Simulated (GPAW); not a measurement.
# Cost against accuracy in the optics of CdF2, part 2 of 2

Settings are changed, step by step, from a base run on CdF2.

GPAW 26.7.0; DFT, PBE, plane-wave PAW (GPAW data sets), scalar-relativistic, RPA, optical limit.

So far. Step 6 (Scissors of 1.2 eV): ε∞ goes from 2.65 to 2.48, at about the same cost with the bands' step included (this step alone took 14 s, against 14 s).

### 7. Scissors of 1.6 eV (continued)

The Im ε has structure finer than the step of the table below, so its rows give means over 0.5 eV, whole bins alone (the curve runs from 0 to 14.0 eV). Peaks (eV: height): base run 5.66: 1.48, 6.28: 1.46, 10.24: 2.52, 12.42: 2.16, 13.69: 2.54; scissors of 1.6 eV 7.27: 1.48, 7.91: 1.47, 12.02: 2.55.

The runs together. Im ε against photon energy; means over each step:

| photon energy (eV) | base run | scissors of 1.6 eV |
| --- | --- | --- |
| 0.5 | 0.00337 | 0.00176 |
| 1.0 | 0.00704 | 0.00360 |
| 1.5 | 0.0114 | 0.00561 |
| 2.0 | 0.0172 | 0.00792 |
| 2.5 | 0.0258 | 0.0107 |
| 3.0 | 0.0417 | 0.0143 |
| 3.5 | 0.0910 | 0.0192 |
| 4.0 | 0.339 | 0.0266 |
| 4.5 | 0.833 | 0.0400 |
| 5.0 | 0.960 | 0.0758 |
| 5.5 | 1.25 | 0.292 |
| 6.0 | 1.14 | 0.688 |
| 6.5 | 1.30 | 1.00 |
| 7.0 | 1.31 | 1.15 |
| 7.5 | 1.23 | 1.16 |
| 8.0 | 1.16 | 1.33 |
| 8.5 | 1.04 | 1.27 |
| 9.0 | 1.29 | 1.25 |
| 9.5 | 1.40 | 1.21 |
| 10.0 | 2.23 | 1.03 |
| 10.5 | 2.32 | 1.24 |
| 11.0 | 1.41 | 1.35 |
| 11.5 | 1.15 | 2.04 |
| 12.0 | 1.57 | 2.44 |
| 12.5 | 1.99 | 1.56 |
| 13.0 | 1.54 | 1.16 |
| 13.5 | 2.13 | 1.45 |

ε∞ goes from 2.65 to 2.43, at about the same cost with the bands' step included (this step alone took 14 s, against 14 s).

### 8. Scissors of 2 eV

df.py reads:

```python
from gpaw.response.df import DielectricFunction

df = DielectricFunction('full.gpw', frequencies={'type': 'nonlinear', 'domega0': 0.03, 'omega2': 8},
                        ecut=50,
                        eta=0.15,
                        nbands=44,
                        eshift=2.0,
                        txt='df.txt')
for direction in ['x']:
    df.get_dielectric_function(xc='RPA', direction=direction, filename=f'df_{direction}.csv')
```

On the command line:

```console
> OMP_NUM_THREADS=1 python df.py
```

Log:

```text
Using integrator: PointIntegrator
NonLinearFrequencyDescriptor(from 0.000 to 71.584 eV, 508 points)
Nonperiodic BCs:  [False False False]
Using integrator: PointIntegrator
NonLinearFrequencyDescriptor(from 0.000 to 71.584 eV, 508 points)
Nonperiodic BCs:  [False False False]

Calculating chi0 body with:
    Ground state adapter containing:
    Number of spins: 1
    Number of kpoints: 1000
    Number of irreducible kpoints: 47
    Number of completely occupied states: 13
    Number of partially occupied states: 13

    Linear response parametrization:
    q_c: [0.0, 0.0, 0.0]
[...]
Calculating chi0 optical extensions with:
    Ground state adapter containing:
    Number of spins: 1
    Number of kpoints: 1000
    Number of irreducible kpoints: 47
    Number of completely occupied states: 13
    Number of partially occupied states: 13

    Linear response parametrization:
    Number of frequency points: 508
    Planewave cutoff: 50.0
    Number of bands: 44
    Number of planewaves: 27
    Broadening (eta): 0.15
Integrating chi0 head and wings.

Symmetries of q_c:
    Direct symmetries (Uq -> q): 48
    Indirect symmetries (TUq -> q): 0
In total 48 allowed symmetries.

47 groups of equivalent kpoints. 95.3% reduction.

Integral kind: spectral function wings
```

Run time: 14 s. Hardware: 1 thread of Arm Neoverse N1, shared host; peak memory 0.24 GiB.

Read-outs, printed or worked out from the files:

* electronic dielectric constant ε∞, mean over x, y and z (by symmetry where fewer were run): 2.387
* main peak of Im epsilon, first axis: 12.40 eV

The Im ε has structure finer than the step of the table below, so its rows give means over 0.25 eV, whole bins alone (the curve runs from 0 to 14.0 eV). Peaks (eV: height): base run 5.665: 1.48, 6.282: 1.46, 10.235: 2.52, 12.423: 2.16, 13.686: 2.54; scissors of 2 eV 7.670: 1.47, 8.269: 1.45, 12.423: 2.55.

The runs together. Im ε against photon energy; means over each step:

| photon energy (eV) | base run | scissors of 2 eV |
| --- | --- | --- |
| 0.25 | 0.00166 | 7.6e-4 |
| 0.50 | 0.00336 | 0.00153 |
| 0.75 | 0.00513 | 0.00232 |
| 1.00 | 0.00702 | 0.00313 |
| 1.25 | 0.00908 | 0.00397 |
| 1.50 | 0.0114 | 0.00486 |
| 1.75 | 0.0140 | 0.00579 |
| 2.00 | 0.0171 | 0.00680 |
| 2.25 | 0.0209 | 0.00789 |
| 2.50 | 0.0256 | 0.00908 |
| 2.75 | 0.0320 | 0.0104 |
| 3.00 | 0.0410 | 0.0119 |
| 3.25 | 0.0556 | 0.0136 |
| 3.50 | 0.0846 | 0.0156 |
| 3.75 | 0.175 | 0.0179 |
| 4.00 | 0.378 | 0.0208 |
| 4.25 | 0.431 | 0.0243 |
| 4.50 | 0.874 | 0.0289 |
| 4.75 | 1.09 | 0.0350 |
| 5.00 | 0.925 | 0.0439 |
| 5.25 | 0.973 | 0.0584 |
| 5.50 | 1.27 | 0.0874 |
| 5.75 | 1.33 | 0.178 |
| 6.00 | 1.02 | 0.381 |
| 6.25 | 1.37 | 0.437 |
| 6.50 | 1.30 | 0.872 |
| 6.75 | 1.18 | 1.09 |
| 7.00 | 1.33 | 0.927 |
| 7.25 | 1.36 | 0.977 |
| 7.50 | 1.15 | 1.27 |
| 7.75 | 1.29 | 1.32 |
| 8.00 | 1.15 | 1.03 |
| 8.25 | 1.04 | 1.37 |
| 8.50 | 1.02 | 1.30 |
| 8.75 | 1.12 | 1.19 |
| 9.00 | 1.33 | 1.33 |
| 9.25 | 1.28 | 1.36 |
| 9.50 | 1.39 | 1.16 |
| 9.75 | 1.68 | 1.29 |
| 10.00 | 2.30 | 1.15 |
| 10.25 | 2.51 | 1.04 |
| 10.50 | 2.40 | 1.02 |
| 10.75 | 1.82 | 1.12 |
| 11.00 | 1.38 | 1.33 |
| 11.25 | 1.20 | 1.28 |
| 11.50 | 1.13 | 1.40 |
| 11.75 | 1.25 | 1.68 |
| 12.00 | 1.57 | 2.30 |
| 12.25 | 1.92 | 2.51 |
| 12.50 | 2.08 | 2.41 |
| 12.75 | 1.63 | 1.82 |
| 13.00 | 1.49 | 1.39 |
| 13.25 | 1.73 | 1.21 |
| 13.50 | 2.13 | 1.13 |
| 13.75 | 2.46 | 1.26 |

ε∞ goes from 2.65 to 2.39, at about the same cost with the bands' step included (this step alone took 14 s, against 14 s).

### 9. Cost and result

Times include the step that made the bands; memory is that of the last step alone.

Times are for 1 thread of Arm Neoverse N1, shared host. The runs compared:

| no. | run | electronic dielectric constant ε∞, mean over x, y and z (by symmetry where fewer were run) | time | memory (GiB) |
| --- | --- | --- | --- | --- |
| 1 | dielectric function, RPA | 2.651 | 1.7 min | 0.23 |
| 2 | scissors of 0.4 eV | 2.588 | 1.7 min | 0.23 |
| 3 | scissors of 0.8 eV | 2.531 | 1.7 min | 0.24 |
| 4 | scissors of 1.2 eV | 2.479 | 1.7 min | 0.24 |
| 5 | scissors of 1.6 eV | 2.431 | 1.7 min | 0.24 |
| 6 | scissors of 2 eV | 2.387 | 1.7 min | 0.24 |

### 10. Summary of results

```json
{"electronic dielectric constant ε∞, mean over x, y and z (by symmetry where fewer were run) (RPA)": "2.65"}
```

In words: ε∞ moves most in “scissors of 2 eV” (-10 %), “scissors of 1.6 eV” (-8 %) and “scissors of 1.2 eV” (-7 %). On the mesh the gap is 3.08 eV and the least direct gap 3.53 eV, so on this mesh the band edges lie at different points. Across the runs of step 9 the electronic dielectric constant ε∞, mean over x, y and z (by symmetry where fewer were run) runs from 2.39 (scissors of 2 eV) to 2.65 (dielectric function, RPA). Excitons and phonon-assisted transitions are missing; PBE gaps are as a rule too small, which pulls the onset down and ε∞ up. The sum runs over mesh points, so small or evenly spaced maxima can still be ripples of the mesh. In this version of GPAW the matrix elements of the optical limit are incomplete, which can lower ε − 1 by up to a tenth where first-row anions or d states rule, and shift it by more in d metals.

[Machine, clock and banner lines and Python warnings are left out of the logs.]

[Logs are printed without paths, hosts, clocks, repeated set-up lines and the standing remarks that a program may print on its own settings, such as how far it seeks lower states.]

[Hosts, paths, dates, database ids (printed as entryN), source tags and the programs' standing remarks are cut or masked in the printed files.]
